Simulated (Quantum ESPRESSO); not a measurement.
## Ag (Silver): heat capacity C_V against temperature, fitted and tested on a withheld row

System: Ag (Silver), 1 Ag in the cell, space group Fm-3m. Cell as run: a = 2.830, b = 2.830, c = 2.830 Å, angles 60.0, 60.0, 60.0°, 1 atoms. From the study “Ag (Silver): electron-phonon coupling”.

Method: DFT LDA, scalar-relativistic, plane waves, PseudoDojo norm-conserving pseudopotentials (Quantum ESPRESSO 7.5). Settings shared by all rows: cutoff 86 Ry, 16×16×16 k-mesh, Marzari-Vanderbilt occupations, smearing width 0.02 Ry, 4×4×4 q-mesh, acoustic sum rule “crystal”, DOS mesh 19×19×19. These are harmonic frequencies at zero temperature: anharmonic shifts and linewidths and thermal expansion are left out.

Harmonic thermodynamic functions per atom, summed over the density of states scaled to three modes an atom; melting is ignored.

Computed values, one withheld:

```
temperature (K)  heat capacity C_V (J/mol-atom/K)
              0                              0.00
             50                             10.56
            100                             19.27
            200                             23.30
            300                                 ?
            400                             24.52
            500                             24.67
            600                             24.75
            700                             24.80
            800                             24.84
            900                             24.86
           1000                             24.87
```

Q: Choose a law, fit it, and give the withheld heat capacity C_V (temperature = 300 K).

**Law.** At high temperature the harmonic heat capacity approaches 3R as C_V = 3R (1 − Θ²/20T² + b/T⁴), a parabola in 1/T², with Θ the second-moment Debye temperature. Only rows above 0.85 × 3R are used. In symbols, C_V = c0 + c1 w + c2 w², w = 10⁴/T², with heat capacity C_V in J/mol-atom/K.

**Fit.** Least squares on 8 rows gives c0 = 24.9413, c1 = -6.821 and c2 = 1.0228.

```
temperature (K)         w  computed     fit  computed − fit
            200      0.25     23.30  23.300           0.000
            400    0.0625     24.52  24.519           0.001
            500      0.04     24.67  24.670           0.000
            600  0.027778     24.75  24.753          -0.003
            700  0.020408     24.80  24.803          -0.003
            800  0.015625     24.84  24.835           0.005
            900  0.012346     24.86  24.857           0.003
           1000      0.01     24.87  24.873          -0.003
```

The intercept, 24.94, stands against 3R = 24.94 J/(mol K). From the linear term, Θ = √(−20 × 10⁴ c1 / c0) = 234 K.

**Prediction.** At temperature = 300 K, w = 0.11111, so the law predicts 24.196 J/mol-atom/K. The computed value is 24.19 J/mol-atom/K, within one unit of its last digit of the prediction. The row lies between fitted rows, so this is an interpolation. The miss is of the size of the rounding of the printed values.

Measured cost of this study's runs, whether or not they are used above (LDA, Ag, 1 atom, k-mesh 16×16×16, cutoff 86 Ry, q-mesh 4×4×4), on shared hosts:

| program | run | hardware | wall time |
| --- | --- | --- | --- |
| Quantum ESPRESSO's ph.x | phonons by linear response | 4 MPI ranks of Arm Neoverse V1 | 52 min |
| Quantum ESPRESSO's matdyn.x | phonon density of states, Eliashberg function | 1 thread of Arm Neoverse V1 | 27 s |

Each time is that of one step. Some steps read the files of earlier runs, which need not all be listed here.

[Host names and launcher messages were left out of these logs when they were recorded.]

[Logs are printed without paths, hosts, clocks, repeated set-up lines and the standing remarks that a program may print on its own settings, such as how far it seeks lower states.]

[Hosts, paths, dates, database ids (printed as entryN), source tags and the programs' standing remarks are cut or masked in the printed files.]
